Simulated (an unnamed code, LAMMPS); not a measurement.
# Supercells of amorphous poly(phenylene sulfide) (as short chains C32S5H26) at 500 K (378 atoms): plane waves and support functions

Wanted: cost and convergence against size for amorphous poly(phenylene sulfide) (as short chains C32S5H26) at 500 K (378 atoms).

Main program and level: unnamed code; Kohn-Sham DFT, RPBE+D3(BJ), PAW (set soft_2), plane waves.

### Step 1. The starting structure

The cell holds 378 atoms: 192 C, 30 S and 156 H. Its edges and angles: a = 17.235 Å, b = 17.235 Å, c = 17.235 Å, α = 90.0°, β = 90.0°, γ = 90.0°. 6 poly(phenylene sulfide) chains of 5 units with methyl end groups placed at random, at 1.11 g/cm³; overlaps pushed apart, then 20 ps at 800 K with MMFF94 bonds, angles, torsions, charges and radii (Halgren, J. Comput. Chem. 17, 490 (1996)) in harmonic and 12-6 forms. Snapshot after 30 ps at 500 K and fixed volume.

Before any run, some limits are plain. The network of contacts between molecules at the start is that of the classical potential that made the cell, and needn't be the one that DFT or experiment would give. The density was typed from a rule of thumb and may lie off the real one at this temperature.

### Step 2. Making the structure

A classical potential makes the cell.

This step: classical MD, MMFF94 bonds, angles, torsions, charges and radii (Halgren, J. Comput. Chem. 17, 490 (1996)) in harmonic and 12-6 forms; charges of ions scaled by 0.8 (LAMMPS 22 Jul 2025 - Update 4).

Input file in.lmp:

```
# amorphous poly(phenylene sulfide)
units real
atom_style full
boundary p p p
bond_style harmonic
angle_style harmonic
dihedral_style opls
improper_style harmonic
special_bonds lj 0 0 0.5 coul 0 0 0.75
read_data data.lmp
neigh_modify delay 0 every 1 check yes one 4000
comm_modify cutoff 12.0
timestep 0.5
thermo_style custom step time temp pe press density
thermo_modify norm yes
# push overlapping molecules apart
pair_style soft 2.6
pair_coeff * * 0.0
variable a equal ramp(1,60)
fix ad all adapt 1 pair soft a * * v_a
velocity all create 800 85323 mom yes dist gaussian
fix lim all nve/limit 0.03
fix lan all langevin 800 800 50 85324 zero yes
thermo 1000
run 3000 post no
unfix ad
pair_style lj/cut/coul/long 9.0
pair_modify mix arithmetic tail yes
pair_coeff 1 1 0.0678 3.3680   # C
pair_coeff 2 2 0.0678 3.5860   # C
pair_coeff 3 3 0.2681 3.7370   # S
pair_coeff 4 4 0.0216 2.5400   # H
kspace_style pppm 1.0e-4
thermo 100
# [... 16 lines left out ...]
compute msd all msd com yes
thermo 7500
fix md all nvt temp 500 500 100
run 30000 post no
print "== T500: mean square displacement over the hold $(c_msd[4]:%.2f) A^2"
unfix md
uncompute msd
write_dump all custom T500.dump id type xs ys zs modify sort id
```

Started as:

```console
> lmp -in in.lmp -log none -nocite
```

Numbers of over 12 decimals in the logs are rounded to 6 here.

The program printed:

```text
LAMMPS (22 Jul 2025 - Update 4)
Reading data file ...
  orthogonal box = (0 0 0) to (17.23476 17.23476 17.23476)
  378 atoms
  orthogonal box = (0 0 0) to (17.23476 17.23476 17.23476)
  402 bonds
  642 angles
  882 dihedrals
  180 impropers
   Step          Time           Temp          PotEng         Press         Density
         0   0              800            0.95539342    -17458.28       1.1110004
      1000   500            664.17378      2.5503425      9416.653       1.1110004
      2000   1000           714.95903      2.3501991      9138.8689      1.1110004
      3000   1500           673.27748      2.3598656      12810.987      1.1110004
PPPM initialization ...
  G vector (1/distance) = 0.24293798
  grid = 6 6 6
  estimated relative force accuracy = 4.6461187e-05
   Step          Time           Temp          PotEng         Press         Density
      3000   1500           673.27748      3.0416985      48763.43       1.1110004
      3100   1550           673.27748     -0.099777262    8135.0615      1.1110004
      3200   1600           673.27748     -0.13560158     6532.8129      1.1110004
      3300   1650           673.27748     -0.16219077     5761.4899      1.1110004
[... 2 lines left out ...]
  Energy initial, next-to-last, final =
      3.04169849735602 -0.161958991989283 -0.162190771867001
  Force two-norm initial, final = 1445.0442 9.7692777
  Iterations, force evaluations = 300 599
   Step          Time           Temp          PotEng         Press         Density
         0   0              800           -0.16219077     7033.0784      1.1110004
      1000   500            677.68813      1.6826022      6491.1991      1.1110004
      2000   1000           637.14318      1.7695043      3502.37        1.1110004
   Step          Time           Temp          PotEng         Press         Density
      2000   1000           637.14318      1.7695043      3502.37        1.1110004
[... 5 lines left out ...]
   Step          Time           Temp          PotEng         Press         Density
[... 4 lines left out ...]
   Step          Time           Temp          PotEng         Press         Density
[... 2 lines left out ...]
     52500   51500          500.6344       1.2614958      4229.6471      1.1110004
     60000   59000          502.77934      1.2661615     -118.44395      1.1110004
     67500   66500          472.7252       1.2172325     -711.45998      1.1110004
     72000   71000          505.83823      1.2220878      1634.2058      1.1110004
== T500: mean square displacement over the hold 11.70 A^2
```

The input also reads data.lmp (atoms, bonds and types; not printed here).

### Step 3. Plane waves, typed cell on a dense mesh

The typed cell on a k-mesh is the yardstick: it samples like Γ on the cell repeated as often as the mesh has points along each axis. Its own convergence isn't tested.

Input file input.yaml:

```yaml
crystal:
  lattice:
    - [17.23476, 0.0, 0.0]
    - [0.0, 17.23476, 0.0]
    - [0.0, 0.0, 17.23476]
  atoms:
    - { symbol: C, position: [0.69773, 0.68302, 0.14814] }
    - { symbol: C, position: [0.66366, 0.72111, 0.21488] }
    - { symbol: C, position: [0.6516, 0.67866, 0.27867] }
    - { symbol: C, position: [0.6136, 0.71136, 0.34513] }
    - { symbol: C, position: [0.59348, 0.78958, 0.3439] }
    - { symbol: C, position: [0.6076, 0.83252, 0.2754] }
    - { symbol: C, position: [0.64255, 0.79799, 0.20956] }
    - { symbol: S, position: [0.55116, 0.83446, 0.42444] }
    - { symbol: C, position: [0.61533, 0.90977, 0.45392] }
    - { symbol: C, position: [0.69032, 0.89019, 0.46868] }
    - { symbol: C, position: [0.74451, 0.94289, 0.47994] }
    - { symbol: C, position: [0.7262, 0.0239, 0.48865] }
    - { symbol: C, position: [0.64725, 0.04372, 0.4841] }
    - { symbol: C, position: [0.58876, 0.98799, 0.46499] }
    - { symbol: S, position: [0.79642, 0.08917, 0.5107] }
    - { symbol: C, position: [0.79511, 0.0912, 0.61084] }
    - { symbol: C, position: [0.8215, 0.15871, 0.65074] }
    - { symbol: C, position: [0.82178, 0.15922, 0.72774] }
    - { symbol: C, position: [0.78764, 0.10074, 0.77334] }
    - { symbol: C, position: [0.75708, 0.03387, 0.73959] }
    - { symbol: C, position: [0.76331, 0.0304, 0.65739] }
    - { symbol: S, position: [0.7744, 0.11674, 0.8741] }
    - { symbol: C, position: [0.69115, 0.06426, 0.89315] }
    - { symbol: C, position: [0.63062, 0.06852, 0.84278] }
    - { symbol: C, position: [0.56837, 0.02383, 0.84733] }
    - { symbol: C, position: [0.55829, 0.97233, 0.90993] }
    - { symbol: C, position: [0.61574, 0.9655, 0.96279] }
    - { symbol: C, position: [0.68357, 0.01155, 0.95097] }
    - { symbol: S, position: [0.47419, 0.91508, 0.92569] }
    - { symbol: C, position: [0.48167, 0.86466, 0.83855] }
    - { symbol: C, position: [0.43486, 0.88454, 0.77673] }
    - { symbol: C, position: [0.42189, 0.83547, 0.71687] }
    [... 340 atom lines left out ...]
    - { symbol: H, position: [0.51155, 0.48944, 0.57374] }
    - { symbol: H, position: [0.34399, 0.36086, 0.43113] }
    - { symbol: H, position: [0.45039, 0.32685, 0.34727] }
    - { symbol: H, position: [0.34795, 0.31221, 0.58906] }
    - { symbol: H, position: [0.41035, 0.35976, 0.66094] }
    - { symbol: H, position: [0.30112, 0.34933, 0.6686] }
kpoints:
  mp_grid: { grid: [2, 2, 2] }
hamiltonian:
  xc: rpbe
  dispersion: d3bj
scf:
  occupations: { method: fixed }
output:
  forces: true
  stress: true
  populations: true
  dos:
    method: { smearing: { sigma: 0.15 } }
    de: 0.1
    projected: { site_lists: { C: [C], H: [H], S: [S] } }
  eigenvalues: true
```

Started as:

```console
> dft run input.yaml --threads 6 --pin off --max-ram 102400MiB --backend cuda --events-out ev --progress --plain --runs-dir out
```

The program printed:

```text
Engine: dft, x86_64-unknown-linux-gnu
Pseudopotentials: kind: paw
Pseudopotential: C, paw, valence charge 4, recommended cutoff 420 eV (normal), C.paw
Pseudopotential: S, paw, valence charge 6, recommended cutoff 420 eV (normal), S.paw
Pseudopotential: H, paw, valence charge 1, recommended cutoff 420 eV (normal), H.paw
[... 5 lines on functional and potentials left out ...]
concurrent solve slots: 4 of 6 are kept, ahead of what memory takes: no pass of the eigensolver takes more rounds on 4
GPU FFT provider: cuFFT
GPU libraries: cuBLAS 13.8.2, cuFFT 12.4.0, cuSOLVER 12.3.4
Crystal: 378 atoms, lattice volume = 5119.361 Å³
Basis set: ecut = 420 eV, 100137 PW (Γ), exchange–correlation on 240×240×240 points (8 copies of the dense FFT grid, shifted against one another)
Bands: 930, of which v1, the nominal top of the filled ones, is band 552 counted from 1 (551 counted from 0)
Symmetry: 1 space group operations
Space group: P1 (ITA 1), of the structure as read, at distance tolerance 1.7e-4 Å
k-points: 8
[... 9 lines on functional and potentials left out ...]
Initial density: superposition of atomic densities (neutral atoms: chi_scale 0, normalization atom), corrected by the library's trained network
Initial wavefunctions: pseudopotential atomic-orbital guess
GPU buffer pool allocated for 1728000 grid points (all kernels)
GPU transforms: local potential and band sums: pruned to the plane-wave sphere, on 120×120×120
Functional: x = rpbe, c = pbe(β = 0.066725)
SCF iter   1: F=—  HF=-78157.047540 eV  |F-HF|=—  |Δ(HF+E_count)|=         —  Δρ=5.05e-3  dr2=1.78e0  ethr=1.77e-3  ⟨swp⟩=5.0  Hψ=26380  notcnv=0  defer=2954
preconditioner: auto → Resta (q_TF=auto, 2.113 Å⁻¹)  ε∞=2.5  [insulator: Δε(μ)=2.373 eV  Ē_g=14.080 eV  n_scr=798 (ndim 8)  ℏωp=17.2 eV  f_vac=0.262  ε∞_Penn≈2.5]
SCF iter   2: F=—  HF=-78156.773367 eV  |F-HF|=—  |Δ(HF+E_count)|=   2.74e-1  Δρ=2.41e-3  dr2=3.09e-1  ethr=1.61e-4  ⟨swp⟩=2.9  Hψ=9568  notcnv=0  defer=2995
SCF iter   3: F=—  HF=-78156.778144 eV  |F-HF|=—  |Δ(HF+E_count)|=   4.78e-3  Δρ=1.03e-3  dr2=7.30e-2  ethr=2.80e-5  ⟨swp⟩=3.0  Hψ=7965  notcnv=0  defer=3008
SCF iter   4: F=—  HF=-78156.762884 eV  |F-HF|=—  |Δ(HF+E_count)|=   1.53e-2  Δρ=3.18e-4  dr2=8.59e-3  ethr=6.61e-6  ⟨swp⟩=3.0  Hψ=8629  notcnv=0  defer=3008
SCF iter   5: F=—  HF=-78156.764341 eV  |F-HF|=—  |Δ(HF+E_count)|=   1.46e-3  Δρ=1.29e-4  dr2=1.21e-3  ethr=7.78e-7  ⟨swp⟩=2.0  Hψ=8901  notcnv=0  defer=3008
SCF iter   6: F=—  HF=-78156.763584 eV  |F-HF|=—  |Δ(HF+E_count)|=   7.57e-4  Δρ=4.96e-5  dr2=2.17e-4  ethr=1.10e-7  ⟨swp⟩=2.0  Hψ=8693  notcnv=0  defer=3008
SCF iter   7: F=—  HF=-78156.763480 eV  |F-HF|=—  |Δ(HF+E_count)|=   1.03e-4  Δρ=1.65e-5  dr2=2.64e-5  ethr=1.96e-8  ⟨swp⟩=2.0  Hψ=8885  notcnv=0  defer=3004
SCF iter   8: F=—  HF=-78156.760638 eV  |F-HF|=—  |Δ(HF+E_count)|=   2.84e-3  Δρ=6.27e-6  dr2=3.54e-6  ethr=2.39e-9  ⟨swp⟩=2.0  Hψ=11624  notcnv=0  defer=3000
SCF iter   9: F=—  HF=-78156.760639 eV  |F-HF|=—  |Δ(HF+E_count)|=   1.46e-6  Δρ=2.70e-6  dr2=6.67e-7  ethr=3.21e-10  ⟨swp⟩=2.0  Hψ=8821  notcnv=0  defer=3000
SCF iter  10: F=-78156.760640 eV  HF=-78156.760640 eV  |F-HF|=1.33e-7  |Δ(HF+E_count)|=   5.35e-7  Δρ=9.00e-7  dr2=8.89e-8  ethr=9.06e-12  ⟨swp⟩=16.1  Hψ=60234  notcnv=0
SCF 1 converged in 10 iterations: F = -78156.760640 eV  dr2 = 8.89e-8
  greatest PAW one-centre occupation: 0.867 electrons in one spin orbital (limit 2), on the S atom at site 217 (counted from 0), in its partial waves of l = 0
SCF converged after 10 iterations
Free energy (F): -78156.760640 eV
Harris-Foulkes:  -78156.760640 eV  (|F-HF|=1.33e-7)
Internal energy: -78156.760640 eV  (E = F + TS)
E sigma→0 (E₀):  -78156.760640 eV
Fermi energy:    0.838170 eV
--- Per-component energies (eV) ---
  E_band       = -7545.429306
  E_kinetic    = 22835.579878
  E_local      = -74578.590686  (includes V_loc(G=0)·N_el)
  E_nonlocal   = 6279.890904
  E_hartree    = 27621.766778
  E_xc         = -13585.733966
  E_vxc        = -15846.598528  (∫ρ·V_xc dr)
  E_paw        = -37490.295692  (= ΣΔE_a)
  E_vpaw       = -1479.016610  (= ΣTr[D̂ρ^β])
  E_aug_tail   = -0.215369  (compensation charges beyond the density's cutoff)
  E_ewald      = -9145.923312
  E_disp       = -89.297760  (pairwise vdW)
  E_core_change = -3.941414  (= ΣΔE_core)
  E_smearing   = -0.000000  (= −TS)
  E_closure    = 0.000000  (closes the sum)
  Σ components = -78156.760640   (vs F -78156.760640, Δ=0.00e0)
--- Forces (eV/Å), atoms counted from 1 ---
  atom   1  C      1.02139421    -0.74567407    -0.81638651
  atom   2  C      0.12507545     0.14493411    -1.03805342
  atom   3  C     -0.96060978    -1.97305159     2.99604351
  atom   4  C      0.97482052    -1.25934122    -0.32716729
  atom   5  C      0.97341720    -0.21553408    -0.79320883
  atom   6  C      0.41524458    -0.71738069    -0.41229330
  atom   7  C     -0.87887916     2.07424073    -0.84529145
  atom   8  S     -1.11673567     0.37079486     0.74692016
  atom   9  C     -2.28294140     1.57789593    -0.47867713
  atom  10  C     -0.61181073    -5.05214950    -0.66930706
  atom  11  C      4.51752793     2.67033469     2.37230524
  atom  12  C     -1.75142067    -2.93891394    -0.57665255
  atom  13  C     -0.04547537    -0.39084231    -0.23802055
  atom  14  C      0.76903497    -0.64403762    -0.34074138
[...]
atom 377  H     -1.34906833    -0.56613970    -0.20509857
  atom 378  H     -0.16643574     0.16646983     0.75697227
  max |Σ_I F_I| component: 5.95e-5 eV/Å
--- Stress (GPa, compression-positive) ---
        2.072293       0.021492      -1.224654
        0.021491       1.794297       0.352745
       -1.224653       0.352745       3.077948
  P = ⅓ Tr σ = 2.3148 GPa (23.148 kbar)
--- Band table (eV; the first three rows and the last of 8) ---
  k-point 0: bands = ["-17.1692", "-17.0474", "-17.0162", "-17.0061", [... 914 levels ...], "10.1502", "10.1633", "10.1765", "10.1827", "10.2054", "10.2105", "10.2246", "10.2301", "10.2482", "10.2545", "10.2667", "10.2794"]
[...]
--- Löwdin populations: 378 sites ---
  site symbol       q [e]
     0      C      4.4454
     1      C      3.9186
     2      C      4.1152
[...]
377      H      0.7846
  spilling = 0.013229 (of n_electrons = 1104.000000)
```

It took 30 s on 1 × NVIDIA H100 80GB HBM3 with 6 threads of AMD EPYC 7R13 (Zen 3), shared host; peak memory 12 GiB.

In the SCF lines HF is the Harris–Foulkes energy and dr2 the Hartree energy of the density residual, in eV; the loop may stop once dr2 is under the threshold and the program's other checks hold. Hψ counts applications of the Hamiltonian.

That memory is the host's.

The program notes that it cut back its plan to fit the GPU's memory.

Read from the output:

```
free energy                                      : -78156.7606 eV
free energy per atom                             : -206.7639 eV/atom
SCF cycles                                       : 10
pressure                                         : 2.315 GPa
r.m.s. force component                           : 1.282 eV/Å
longest force                                    : 8.403 eV/Å
Fermi energy                                     : 0.8382 eV
gap (highest filled to lowest empty level) : 2.143 eV
spilling of the projection                       : 0.01323
```

The r.m.s. force component of 1.3 eV/Å sets the scale for the differences below.

### Step 4. Plane waves, 378 atoms

The typed cell is solved at Γ alone, the coarsest sampling of the series.

input.yaml, the sections that differ from step 3:

```yaml
kpoints:
  mp_grid: { grid: [1, 1, 1] }
output:
  forces: true
  eigenvalues: true
# crystal, hamiltonian, scf: as in step 3
```

The program printed:

```text
[...]
device memory: the entry about to start is reckoned to put 13.6 GiB on a device that reports 78.6 GiB free
GPU FFT provider: cuFFT
GPU libraries: cuBLAS 13.8.2, cuFFT 12.4.0, cuSOLVER 12.3.4
Crystal: 378 atoms, lattice volume = 5119.361 Å³
Basis set: ecut = 420 eV, 100137 PW (Γ), exchange–correlation on 240×240×240 points (8 copies of the dense FFT grid, shifted against one another)
Bands: 930, of which v1, the nominal top of the filled ones, is band 552 counted from 1 (551 counted from 0)
Symmetry: 1 space group operations
[...]
k-points: 1
[...]
GPU buffer pool allocated for 1728000 grid points (all kernels)
[...]
SCF iter   1: F=—  HF=-78157.050773 eV  |F-HF|=—  |Δ(HF+E_count)|=         —  Δρ=5.05e-3  dr2=1.78e0  ethr=1.77e-3  ⟨swp⟩=5.0  Hψ=3293  notcnv=0  defer=370
[...]
SCF iter   3: F=—  HF=-78156.782987 eV  |F-HF|=—  |Δ(HF+E_count)|=   4.78e-3  Δρ=1.03e-3  dr2=7.33e-2  ethr=2.80e-5  ⟨swp⟩=3.0  Hψ=996  notcnv=0  defer=86
automatic band count: iteration 3 solves 640 bands in place of 930: the levels show a gap, and the empty bands left out lie too high to hold charge; the band table lists the bands solved (type scf.n_extra_bands for more)
SCF iter   4: F=—  HF=-78156.767799 eV  |F-HF|=—  |Δ(HF+E_count)|=   1.52e-2  Δρ=3.20e-4  dr2=8.63e-3  ethr=6.64e-6  ⟨swp⟩=3.0  Hψ=1079  notcnv=0  defer=86
SCF iter   5: F=—  HF=-78156.769316 eV  |F-HF|=—  |Δ(HF+E_count)|=   1.52e-3  Δρ=1.30e-4  dr2=1.22e-3  ethr=7.82e-7  ⟨swp⟩=2.0  Hψ=1113  notcnv=0  defer=86
[...]
SCF iter   9: F=—  HF=-78156.765535 eV  |F-HF|=—  |Δ(HF+E_count)|=   1.34e-6  Δρ=2.63e-6  dr2=6.40e-7  ethr=3.34e-10  ⟨swp⟩=2.0  Hψ=1101  notcnv=0  defer=85
SCF iter  10: F=-78156.765535 eV  HF=-78156.765535 eV  |F-HF|=1.35e-7  |Δ(HF+E_count)|=   5.68e-7  Δρ=9.26e-7  dr2=9.44e-8  ethr=9.06e-12  ⟨swp⟩=11.0  Hψ=3213  notcnv=0
SCF 1 converged in 10 iterations: F = -78156.765535 eV  dr2 = 9.44e-8
[...]
SCF converged after 10 iterations
Free energy (F): -78156.765535 eV
[...]
Internal energy: -78156.765535 eV  (E = F + TS)
E sigma→0 (E₀):  -78156.765535 eV
Fermi energy:    0.835390 eV
[...]
Σ components = -78156.765535   (vs F -78156.765535, Δ=0.00e0)
--- Forces (eV/Å), atoms counted from 1 ---
  atom   1  C      1.02140537    -0.74579035    -0.81638507
  atom   2  C      0.12507715     0.14501387    -1.03808041
  atom   3  C     -0.96063427    -1.97314876     2.99600853
  atom   4  C      0.97482327    -1.25946375    -0.32701591
[...]
atom 378  H     -0.16643279     0.16644490     0.75694237
  max |Σ_I F_I| component: 6.25e-5 eV/Å
--- Band table (eV) ---
[...]
```

It took 4.4 s on 1 × NVIDIA H100 80GB HBM3 with 6 threads; peak memory 1.5 GiB; 9.5 s of CPU time.

That memory is the host's; the program planned up to 13.6 GiB on the GPU.

The energy lies 0.013 meV/atom below the dense-mesh reference.

(Part 1 of 2 ends here.)

[Logs are printed without paths, hosts, clocks, repeated set-up lines and the standing remarks that a program may print on its own settings, such as how far it seeks lower states.]

[Hosts, paths, dates, database ids (printed as entryN), source tags and the programs' standing remarks are cut or masked in the printed files.]

[The MMFF94 radii named for the starting cell were scaled by 0.96; in molecules described by MMFF94, hydrogen bound to N, O or S took a small fixed 12-6 site in their place.]
